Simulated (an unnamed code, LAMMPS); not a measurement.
# Glassy 67P2O5-33MgO (mol %) (80 atoms): a short ab initio trajectory

Aim: follow glassy 67P2O5-33MgO (mol %) (80 atoms) for a short time with forces from DFT, then look at structure and electrons in the last frame.

Main program and level: unnamed code; Kohn-Sham DFT, PBE, PAW (set soft_2), plane waves.

**1. Starting point**

The cell holds 80 atoms: 20 P, 5 Mg and 55 O. Cell: a = 9.726 Å, b = 9.726 Å, c = 9.726 Å, α = 90.0°, β = 90.0°, γ = 90.0°. 80 atoms (20 P, 5 Mg, 55 O) placed at random at 2.93 g/cm³, melted at 4000 K for 10 ps at fixed volume with the Morse and Coulomb pair potential with partial charges (Pedone, Malavasi, Menziani, Cormack and Segre, J. Phys. Chem. B 110, 11780 (2006)). Quenched from 4000 K to 300 K at 25 K/ps and fixed volume, held 5 ps.

Limits known from the start: The quench rate of 25 K/ps is orders of magnitude faster than experiment, which tends to freeze in extra defects. The network of bonds at the start is that of the classical potential that made the cell. The Brillouin zone is sampled at Γ only, in a cell whose shortest periodic width is 10 Å.

**2. The classical run that made the cell**

A classical potential makes the cell.

This step: classical MD, Morse and Coulomb pair potential with partial charges (Pedone, Malavasi, Menziani, Cormack and Segre, J. Phys. Chem. B 110, 11780 (2006)) (LAMMPS 22 Jul 2025 - Update 4).

in.lmp reads:

```
# melt-quench of P20Mg5O55
units metal
atom_style charge
boundary p p p
region box block 0 9.7256 0 9.7256 0 9.7256
create_box 3 box
mass 1 30.9738   # P
mass 2 24.3050   # Mg
mass 3 15.9990   # O
create_atoms 1 random 20 317138 NULL overlap 1.5 maxtry 2000
create_atoms 2 random 5 317145 NULL overlap 1.5 maxtry 2000
create_atoms 3 random 55 317152 NULL overlap 1.5 maxtry 2000
pair_style hybrid/overlay pedone 5.5 coul/long 8.0
pair_coeff * * coul/long
pair_coeff 1 3 pedone 0.831326 2.585833 1.800790 1   # P-O
pair_coeff 2 3 pedone 0.038908 2.281000 2.586153 5   # Mg-O
pair_coeff 3 3 pedone 0.042395 1.379316 3.618701 22   # O-O
set type 1 charge 3
set type 2 charge 1.2
set type 3 charge -1.2
kspace_style pppm 1.0e-4
neigh_modify delay 0 every 1 check yes
thermo_style custom step time temp pe press density
thermo_modify norm yes
timestep 0.002
thermo 100
min_style cg
minimize 1e-4 1e-4 200 2000
reset_timestep 0
velocity all create 4000 317139 mom yes dist gaussian
fix lim all nve/limit 0.05
fix lan all langevin 4000 4000 0.2 317140 zero yes
thermo 500
run 1000 post no
# [... 7 lines left out ...]
fix md all nvt temp 4000 300 0.2
run 74000 post no
unfix md
thermo 1250
fix md all nvt temp 300 300 0.2
run 2500 post no
unfix md
write_dump all custom glass.dump id type xs ys zs modify sort id
```

Command:

```console
> lmp -in in.lmp -log none -nocite
```

Numbers of over 12 decimals in the logs are rounded to 6 here.

The log of the run:

```text
LAMMPS (22 Jul 2025 - Update 4)
Created orthogonal box = (0 0 0) to (9.7256 9.7256 9.7256)
Created 20 atoms
Created 5 atoms
Created 55 atoms
PPPM initialization ...
  G vector (1/distance) = 0.39272953
  grid = 12 12 12
  estimated relative force accuracy = 5.0705237e-05
   Step          Time           Temp          PotEng         Press         Density
         0   0              0             -4.6663387      793209.08      2.9259601
        89   0.178          0             -20.872113      62036.539      2.9259601
Minimization stats:
  Stopping criterion = energy tolerance
  Energy initial, next-to-last, final =
     -4.66633867743103   -20.870134794533  -20.8721127151738
  Force two-norm initial, final = 373.37412 3.7255767
  Iterations, force evaluations = 89 123
   Step          Time           Temp          PotEng         Press         Density
         0   0              4000          -20.872113      109463.1       2.9259601
       500   1              1920.3562     -20.677538      126737.83      2.9259601
      1000   2              1766.8845     -20.708815      105324.16      2.9259601
   Step          Time           Temp          PotEng         Press         Density
      1000   2              1766.8845     -20.708815      105324.16      2.9259601
      1666   3.332          3793.9588     -20.26754       148653.66      2.9259601
      2499   4.998          3844.6187     -20.38277       117994.75      2.9259601
      3332   6.664          4234.4702     -20.413016      102920.56      2.9259601
      4165   8.33           3841.2933     -20.378546      174849.28      2.9259601
      4998   9.996          4293.3411     -20.429254      82804.496      2.9259601
      5831   11.662         4462.8423     -20.357537      138679.39      2.9259601
[... 1 line left out ...]
   Step          Time           Temp          PotEng         Press         Density
[... 11 lines left out ...]
     80000   160            293.36113     -21.008741      64094.769      2.9259601
   Step          Time           Temp          PotEng         Press         Density
     80000   160            293.36113     -21.008741      64094.769      2.9259601
     81250   162.5          293.54788     -21.007188      61448.402      2.9259601
     82500   165            326.569       -21.007434      50166.052      2.9259601
```

**3. Dynamics at 400 K**

A Langevin thermostat couples each atom to a heat bath, at the price of damped dynamics. The time step is 1.0 fs.

input.yaml reads:

```yaml
crystal:
  lattice:
    - [9.7256, 0.0, 0.0]
    - [0.0, 9.7256, 0.0]
    - [0.0, 0.0, 9.7256]
  atoms:
    - { symbol: P, position: [0.34611, 0.31192, 0.12942] }
    - { symbol: P, position: [0.08441, 0.00971, 0.93119] }
    - { symbol: P, position: [0.01987, 0.44546, 0.63396] }
    - { symbol: P, position: [0.59914, 0.41455, 0.2797] }
    - { symbol: P, position: [0.36659, 0.26711, 0.63473] }
    - { symbol: P, position: [0.53624, 0.04178, 0.50088] }
    - { symbol: P, position: [0.69095, 0.36019, 0.77072] }
    - { symbol: P, position: [0.25988, 0.63482, 0.34871] }
    - { symbol: P, position: [0.39576, 0.02197, 0.98771] }
    - { symbol: P, position: [0.3099, 0.57735, 0.65858] }
    - { symbol: P, position: [0.77689, 0.74254, 0.42792] }
    - { symbol: P, position: [0.32358, 0.57749, 0.97739] }
    - { symbol: P, position: [0.85629, 0.25178, 0.20618] }
    - { symbol: P, position: [0.08988, 0.93903, 0.62553] }
    - { symbol: P, position: [0.97892, 0.31176, 0.91021] }
    - { symbol: P, position: [0.49966, 0.82549, 0.73707] }
    - { symbol: P, position: [0.32154, 0.94115, 0.29206] }
    - { symbol: P, position: [0.77211, 0.66096, 0.72548] }
    - { symbol: P, position: [0.71071, 0.01751, 0.01698] }
    - { symbol: P, position: [0.95817, 0.55142, 0.28457] }
    - { symbol: Mg, position: [0.11815, 0.22559, 0.38393] }
    - { symbol: Mg, position: [0.00689, 0.66382, 0.97781] }
    - { symbol: Mg, position: [0.9634, 0.97235, 0.25828] }
    - { symbol: Mg, position: [0.60059, 0.71397, 0.13437] }
    - { symbol: Mg, position: [0.83635, 0.16228, 0.51448] }
    - { symbol: O, position: [0.56958, 0.30828, 0.84786] }
    - { symbol: O, position: [0.57736, 0.46217, 0.42332] }
    - { symbol: O, position: [0.76842, 0.11202, 0.13241] }
    - { symbol: O, position: [0.92558, 0.40534, 0.24395] }
    - { symbol: O, position: [0.07274, 0.95314, 0.78564] }
    - { symbol: O, position: [0.71395, 0.30596, 0.26859] }
    - { symbol: O, position: [0.48234, 0.17227, 0.5723] }
    - { symbol: O, position: [0.55869, 0.05943, 0.99181] }
    - { symbol: O, position: [0.47423, 0.33424, 0.21882] }
    - { symbol: O, position: [0.20852, 0.66603, 0.03981] }
    - { symbol: O, position: [0.7325, 0.28871, 0.6381] }
    - { symbol: O, position: [0.52961, 0.93077, 0.62003] }
    - { symbol: O, position: [0.93247, 0.16435, 0.31415] }
    - { symbol: O, position: [0.8238, 0.34488, 0.86144] }
    - { symbol: O, position: [0.38914, 0.4238, 0.66074] }
    - { symbol: O, position: [0.6826, 0.51944, 0.74672] }
    - { symbol: O, position: [0.00199, 0.05828, 0.57141] }
    - { symbol: O, position: [0.26272, 0.26371, 0.51547] }
    - { symbol: O, position: [0.90522, 0.5493, 0.66485] }
    - { symbol: O, position: [0.33146, 0.42396, 0.02145] }
    - { symbol: O, position: [0.2993, 0.57628, 0.82248] }
    - { symbol: O, position: [0.0015, 0.95325, 0.04894] }
    - { symbol: O, position: [0.93321, 0.64774, 0.16359] }
    - { symbol: O, position: [0.0601, 0.79331, 0.59448] }
    - { symbol: O, position: [0.64804, 0.51795, 0.17097] }
    - { symbol: O, position: [0.43088, 0.90652, 0.85709] }
    - { symbol: O, position: [0.67889, 0.05321, 0.45582] }
    - { symbol: O, position: [0.6363, 0.75448, 0.77718] }
    - { symbol: O, position: [0.45691, 0.65322, 0.99703] }
    - { symbol: O, position: [0.84975, 0.60694, 0.38668] }
    - { symbol: O, position: [0.36553, 0.17102, 0.05428] }
    - { symbol: O, position: [0.40997, 0.71403, 0.6749] }
    - { symbol: O, position: [0.32255, 0.18721, 0.76351] }
    - { symbol: O, position: [0.22324, 0.30177, 0.22548] }
    - { symbol: O, position: [0.86996, 0.70763, 0.83616] }
    - { symbol: O, position: [0.18971, 0.01655, 0.29288] }
    - { symbol: O, position: [0.23491, 0.99521, 0.96053] }
    - { symbol: O, position: [0.35408, 0.56534, 0.25039] }
    - { symbol: O, position: [0.05533, 0.16889, 0.91717] }
    - { symbol: O, position: [0.78368, 0.04186, 0.88379] }
    - { symbol: O, position: [0.1545, 0.51999, 0.64725] }
    - { symbol: O, position: [0.43406, 0.01207, 0.38174] }
    - { symbol: O, position: [0.38735, 0.93161, 0.14269] }
    - { symbol: O, position: [0.698, 0.87818, 0.07336] }
    - { symbol: O, position: [0.88103, 0.84743, 0.38131] }
    - { symbol: O, position: [0.63962, 0.76564, 0.35794] }
    - { symbol: O, position: [0.00979, 0.38429, 0.49357] }
    - { symbol: O, position: [0.02092, 0.32545, 0.73752] }
    - { symbol: O, position: [0.10655, 0.5879, 0.33186] }
    - { symbol: O, position: [0.3019, 0.60268, 0.49757] }
    - { symbol: O, position: [0.04513, 0.44832, 0.94842] }
    - { symbol: O, position: [0.28827, 0.78805, 0.32927] }
    - { symbol: O, position: [0.76026, 0.73552, 0.58192] }
    - { symbol: O, position: [0.24141, 0.95707, 0.58547] }
    - { symbol: O, position: [0.91206, 0.27438, 0.06012] }
kpoints:
  mp_grid: { grid: [1, 1, 1] }
hamiltonian:
  xc: pbe
scf:
  occupations: { method: fixed }
output:
  forces: true
  stress: true
md:
  timestep: 1.0
  n_steps: 347
  ensemble: nvt_langevin
  temperature: 400
  initial_velocities: maxwell_boltzmann
  seed: 8552
```

Command:

```console
> dft run input.yaml --threads 4 --pin off --max-ram 8192MiB --backend cpu --events-out ev --progress --plain --runs-dir out
```

The log of the run:

```text
Warning: md: disabling space-group detection — thermal motion breaks the input geometry's symmetry, so no spatial operation reduces the k-mesh or symmetrises the density; time reversal is kept, so that k and −k are solved as one point where they differ and the mesh holds both, and exact exchange and, on two spinor components, a DFT+U term hold to it where the run has them: [...]
Warning: output.stress: scf.convergence.dr2_threshold = 8e-8 eV (the default of an md: trajectory) is looser than the 8e-9 eV advised for a printed stress (1e-10 eV for each atom of the cell: 80). What an SCF threshold leaves in a stress goes as its square root, and in the free energy as the threshold itself, and one threshold admits the most on a small cell: [...]
Engine: dft, x86_64-unknown-linux-gnu
Pseudopotentials: kind: paw
Pseudopotential: P, paw, valence charge 5, recommended cutoff 420 eV (normal), P.paw
Pseudopotential: Mg, paw, valence charge 10, recommended cutoff 420 eV (normal), Mg.paw
Pseudopotential: O, paw, valence charge 6, recommended cutoff 420 eV (normal), O.paw
Functional definition: PBE
  parameter kappa = 0.804
  parameter beta = 0.066725
  exchange = pbe_x(kappa = kappa, mu = beta*pi^2/3)
  correlation = pbe_c(beta = beta)
Crystal: 80 atoms, lattice volume = 919.918 Å³
Basis set: ecut = 420 eV, 17941 PW (Γ), exchange–correlation on 144×144×144 points (8 copies of the dense FFT grid, shifted against one another)
Bands: 320, of which v1, the nominal top of the filled ones, is band 240 counted from 1 (239 counted from 0)
Symmetry: 1 space group operations
k-points: 1
Non-local potential: P, projectors of the file, l = 0: 2, l = 1: 2, l = 2: 2
Non-local potential: Mg, projectors of the file, l = 0: 3, l = 1: 2, l = 2: 1
Non-local potential: O, projectors of the file, l = 0: 2, l = 1: 2, l = 2: 1
PAW form: soft (Blöchl's): semilocal exchange-correlation on the pseudo side does not see the compensation charge
PAW one-centre angular grid: P, 110 points (default); XC on 64 Gauss nodes
PAW one-centre angular grid: Mg, 110 points (default); XC on 64 Gauss nodes
PAW one-centre angular grid: O, 110 points (default); XC on 64 Gauss nodes
Initial density: superposition of atomic densities (neutral atoms: chi_scale 0, normalization atom), corrected by the library's trained network
Initial wavefunctions: pseudopotential atomic-orbital guess
Functional: x = pbe(κ = 0.804, μ = 0.219515), c = pbe(β = 0.066725)
SCF iter   1: F=—  HF=-55956.825325 eV  |F-HF|=—  |Δ(HF+E_count)|=         —  Δρ=7.39e-3  dr2=7.04e-1  ethr=1.77e-3  ⟨swp⟩=7.0  Hψ=1169  notcnv=0  defer=78
preconditioner: auto → Resta (q_TF=auto, 2.448 Å⁻¹)  ε∞=3.3  [insulator: Δε(μ)=1.566 eV  Ē_g=16.942 eV  n_scr=250 (ndim 8)  ℏωp=25.7 eV  f_vac=0.106  ε∞_Penn≈3.3]
SCF iter   2: F=—  HF=-55956.666361 eV  |F-HF|=—  |Δ(HF+E_count)|=   1.59e-1  Δρ=3.74e-3  dr2=1.38e-1  ethr=1.47e-4  ⟨swp⟩=3.0  Hψ=541  notcnv=0  defer=78
SCF iter   3: F=—  HF=-55956.634963 eV  |F-HF|=—  |Δ(HF+E_count)|=   3.14e-2  Δρ=1.51e-3  dr2=4.24e-2  ethr=2.87e-5  ⟨swp⟩=3.0  Hψ=506  notcnv=0  defer=70
automatic band count: iteration 3 solves 312 bands in place of 320: the levels show a gap, and the empty bands left out lie too high to hold charge; the band table lists the bands solved (type scf.n_extra_bands for more)
SCF iter   4: F=—  HF=-55956.622271 eV  |F-HF|=—  |Δ(HF+E_count)|=   1.27e-2  Δρ=7.13e-4  dr2=4.47e-3  ethr=8.82e-6  ⟨swp⟩=3.0  Hψ=451  notcnv=0  defer=70
SCF iter   5: F=—  HF=-55956.621904 eV  |F-HF|=—  |Δ(HF+E_count)|=   3.67e-4  Δρ=4.04e-4  dr2=1.29e-3  ethr=9.32e-7  ⟨swp⟩=3.0  Hψ=585  notcnv=0  defer=70
SCF iter   6: F=—  HF=-55956.621800 eV  |F-HF|=—  |Δ(HF+E_count)|=   1.04e-4  Δρ=1.19e-4  dr2=1.05e-4  ethr=2.69e-7  ⟨swp⟩=3.0  Hψ=437  notcnv=0  defer=70
[...]
md step     5: t =     5.00 fs  T =   554.4 K  F+E_penalty+E_count = -55958.27014621 eV  E_kin = 5.733421 eV  P_inst = 6.0040 GPa  (6 SCF iters)
md step     7: t =     7.00 fs  T =   608.7 K  F+E_penalty+E_count = -55958.97210407 eV  E_kin = 6.294927 eV  P_inst = 6.3772 GPa  (6 SCF iters)
md step     9: t =     9.00 fs  T =   645.4 K  F+E_penalty+E_count = -55959.56278335 eV  E_kin = 6.673986 eV  P_inst = 6.6095 GPa  (6 SCF iters)
md step    11: t =    11.00 fs  T =   673.8 K  F+E_penalty+E_count = -55960.10124867 eV  E_kin = 6.967864 eV  P_inst = 6.5029 GPa  (6 SCF iters)
md step    13: t =    13.00 fs  T =   720.1 K  F+E_penalty+E_count = -55960.53884821 eV  E_kin = 7.446428 eV  P_inst = 6.0134 GPa  (6 SCF iters)
md step    15: t =    15.00 fs  T =   723.8 K  F+E_penalty+E_count = -55960.66457703 eV  E_kin = 7.484485 eV  P_inst = 5.1855 GPa  (6 SCF iters)
md step    17: t =    17.00 fs  T =   692.5 K  F+E_penalty+E_count = -55960.43171179 eV  E_kin = 7.161323 eV  P_inst = 4.1421 GPa  (6 SCF iters)
md step    19: t =    19.00 fs  T =   667.7 K  F+E_penalty+E_count = -55960.02928387 eV  E_kin = 6.904928 eV  P_inst = 3.0049 GPa  (6 SCF iters)
md step    21: t =    21.00 fs  T =   633.6 K  F+E_penalty+E_count = -55959.57321984 eV  E_kin = 6.551760 eV  P_inst = 1.8323 GPa  (6 SCF iters)
md step    23: t =    23.00 fs  T =   586.9 K  F+E_penalty+E_count = -55959.03469354 eV  E_kin = 6.069219 eV  P_inst = 0.7734 GPa  (6 SCF iters)
md step    25: t =    25.00 fs  T =   505.2 K  F+E_penalty+E_count = -55958.46703313 eV  E_kin = 5.223981 eV  P_inst = -0.0028 GPa  (6 SCF iters)
[...]
md step   339: t =   339.00 fs  T =   402.0 K  F+E_penalty+E_count = -55962.75296920 eV  E_kin = 4.157499 eV  P_inst = 5.0012 GPa  (6 SCF iters)
md step   341: t =   341.00 fs  T =   406.1 K  F+E_penalty+E_count = -55962.77168889 eV  E_kin = 4.199726 eV  P_inst = 4.8307 GPa  (6 SCF iters)
md step   343: t =   343.00 fs  T =   411.1 K  F+E_penalty+E_count = -55962.73606459 eV  E_kin = 4.250926 eV  P_inst = 4.6280 GPa  (6 SCF iters)
md step   345: t =   345.00 fs  T =   404.2 K  F+E_penalty+E_count = -55962.66695259 eV  E_kin = 4.180241 eV  P_inst = 4.4282 GPa  (6 SCF iters)
md step   347: t =   347.00 fs  T =   393.2 K  F+E_penalty+E_count = -55962.62944681 eV  E_kin = 4.066158 eV  P_inst = 4.3253 GPa  (9 SCF iters)
SCF converged after 9 iterations
Free energy (F): -55962.629447 eV
Harris-Foulkes:  -55962.629447 eV  (|F-HF|=6.31e-9)
Internal energy: -55962.629447 eV  (E = F + TS)
E sigma→0 (E₀):  -55962.629447 eV
Fermi energy:    5.718907 eV
--- Per-component energies (eV) ---
  E_band       = -3331.725874
  E_kinetic    = 11733.719808
  E_local      = -34467.293319  (includes V_loc(G=0)·N_el)
  E_nonlocal   = 3724.900196
  E_hartree    = 12306.913963
  E_xc         = -5480.076194
  E_vxc        = -6643.371913  (∫ρ·V_xc dr)
  E_paw        = -21572.867016  (= ΣΔE_a)
  E_vpaw       = -2293.647316  (= ΣTr[D̂ρ^β])
  E_aug_tail   = 0.138575  (compensation charges beyond the density's cutoff)
  E_ewald      = -22208.065459
  E_smearing   = -0.000000  (= −TS)
  E_closure    = -0.000000  (closes the sum)
  Σ components = -55962.629447   (vs F -55962.629447, Δ=0.00e0)
--- Forces (eV/Å), atoms counted from 1 ---
  atom   1  P      0.25543307     0.50390497    -0.24900922
  atom   2  P      0.84255533     0.88680559    -0.13824165
  atom   3  P      1.71975092    -0.90883292     2.46490417
  atom   4  P     -1.87634374    -0.83431281     2.20143233
  atom   5  P     -0.90282478    -0.19095468     4.02936652
  atom   6  P      0.03872068     0.64373739    -0.36531112
  atom   7  P     -1.52748170    -0.37460257     0.49657861
  atom   8  P      0.78508271    -0.32102431    -2.18907697
  atom   9  P     -0.12139313     0.06441996    -0.30484230
  atom  10  P     -0.58966821    -1.01422167    -0.25707843
  atom  11  P     -0.84095312     1.72651718    -1.63555232
  atom  12  P      0.72902831     0.71993385     0.20987402
  atom  13  P     -2.12409099     1.62257876    -1.23472337
  atom  14  P      1.02018861     2.31178742    -0.95525916
[...]
atom  79  O     -0.72139525    -0.67508816     0.50619946
  atom  80  O     -0.26968258    -0.58914603     1.24316052
  max |Σ_I F_I| component: 3.39e-5 eV/Å
--- Stress (GPa, compression-positive) ---
        1.464874      -0.252445       0.502936
       -0.252447       6.159072       1.849673
        0.502933       1.849670       3.935658
  P = ⅓ Tr σ = 3.8532 GPa (38.532 kbar)
--- MD trajectory: 347 steps, t = 0.0 → 347.0 fs ---
  final state: T = 393.2 K   F+E_penalty+E_count = -55962.62944681 eV   E_kin = 4.066158 eV
```

The job ended after 12 min (4 threads of AMD EPYC 9R45, shared host; peak memory 1.2 GiB; 42 min of CPU time).

The column dr2 measures how far the density is from self-consistency, as an energy; F and HF (Harris–Foulkes) agree once it is small.

The program notes that the SCF threshold is loose for the stress and it switched symmetry off.

Rows from the run:

| time (fs) | T (K) | potential (meV/atom) |
| --- | --- | --- |
| 0.0 | 395 | 0.0 |
| 23.0 | 587 | -30.1 |
| 46.0 | 645 | -37.7 |
| 69.0 | 569 | -37.7 |
| 93.0 | 658 | -59.7 |
| 116.0 | 562 | -60.6 |
| 139.0 | 469 | -62.8 |
| 162.0 | 446 | -62.4 |
| 185.0 | 472 | -72.1 |
| 208.0 | 416 | -63.6 |
| 231.0 | 445 | -69.7 |
| 254.0 | 430 | -71.2 |
| 278.0 | 474 | -74.7 |
| 301.0 | 420 | -76.8 |
| 324.0 | 396 | -77.0 |
| 347.0 | 393 | -75.1 |

Mean square displacement from the first frame to the last: P 0.18 Å², Mg 0.14 Å², O 0.26 Å².

Table of mean square displacement by time lag:

| time lag (fs) | Mg (Å²) | O (Å²) | P (Å²) |
| --- | --- | --- | --- |
| 1.0 | 4.5e-5 | 7.7e-5 | 4.0e-5 |
| 8.0 | 0.00279 | 0.00448 | 0.00234 |
| 15.0 | 0.00909 | 0.0131 | 0.00666 |
| 22.0 | 0.0175 | 0.0227 | 0.0111 |
| 29.0 | 0.0263 | 0.0322 | 0.0152 |
| 37.0 | 0.0352 | 0.0429 | 0.0197 |
| 44.0 | 0.0414 | 0.0513 | 0.0233 |
| 51.0 | 0.0462 | 0.0583 | 0.0269 |
| 58.0 | 0.0501 | 0.0647 | 0.0310 |
| 65.0 | 0.0539 | 0.0713 | 0.0357 |
| 73.0 | 0.0581 | 0.0792 | 0.0409 |
| 80.0 | 0.0620 | 0.0858 | 0.0452 |
| 87.0 | 0.0661 | 0.0921 | 0.0491 |
| 94.0 | 0.0701 | 0.0981 | 0.0526 |
| 101.0 | 0.0738 | 0.104 | 0.0558 |
| 109.0 | 0.0775 | 0.111 | 0.0595 |
| 116.0 | 0.0802 | 0.116 | 0.0627 |
| 123.0 | 0.0825 | 0.122 | 0.0656 |
| 130.0 | 0.0842 | 0.127 | 0.0683 |
| 137.0 | 0.0856 | 0.132 | 0.0709 |
| 145.0 | 0.0866 | 0.138 | 0.0740 |
| 152.0 | 0.0873 | 0.142 | 0.0769 |
| 159.0 | 0.0875 | 0.147 | 0.0799 |
| 166.0 | 0.0870 | 0.152 | 0.0830 |
| 174.0 | 0.0861 | 0.159 | 0.0862 |

Over the second half of 347 fs the temperature averages 438 K with swings of 30 K r.m.s. From first frame to last O has the largest mean square displacement, 0.26 Å² at the end; the farthest move is 1.13 Å. The count of bonds goes from 106 in the first frame to 108 in the last, by one set of cutoffs: 2 pairs passed out of them and 4 came within. The run spans 0.35 ps, too short for its means to be equilibrium values.

(Continued in part 2 of 3.)

[Logs are printed without paths, hosts, clocks, repeated set-up lines and the standing remarks that a program may print on its own settings, such as how far it seeks lower states.]

[Hosts, paths, dates, database ids (printed as entryN), source tags and the programs' standing remarks are cut or masked in the printed files.]
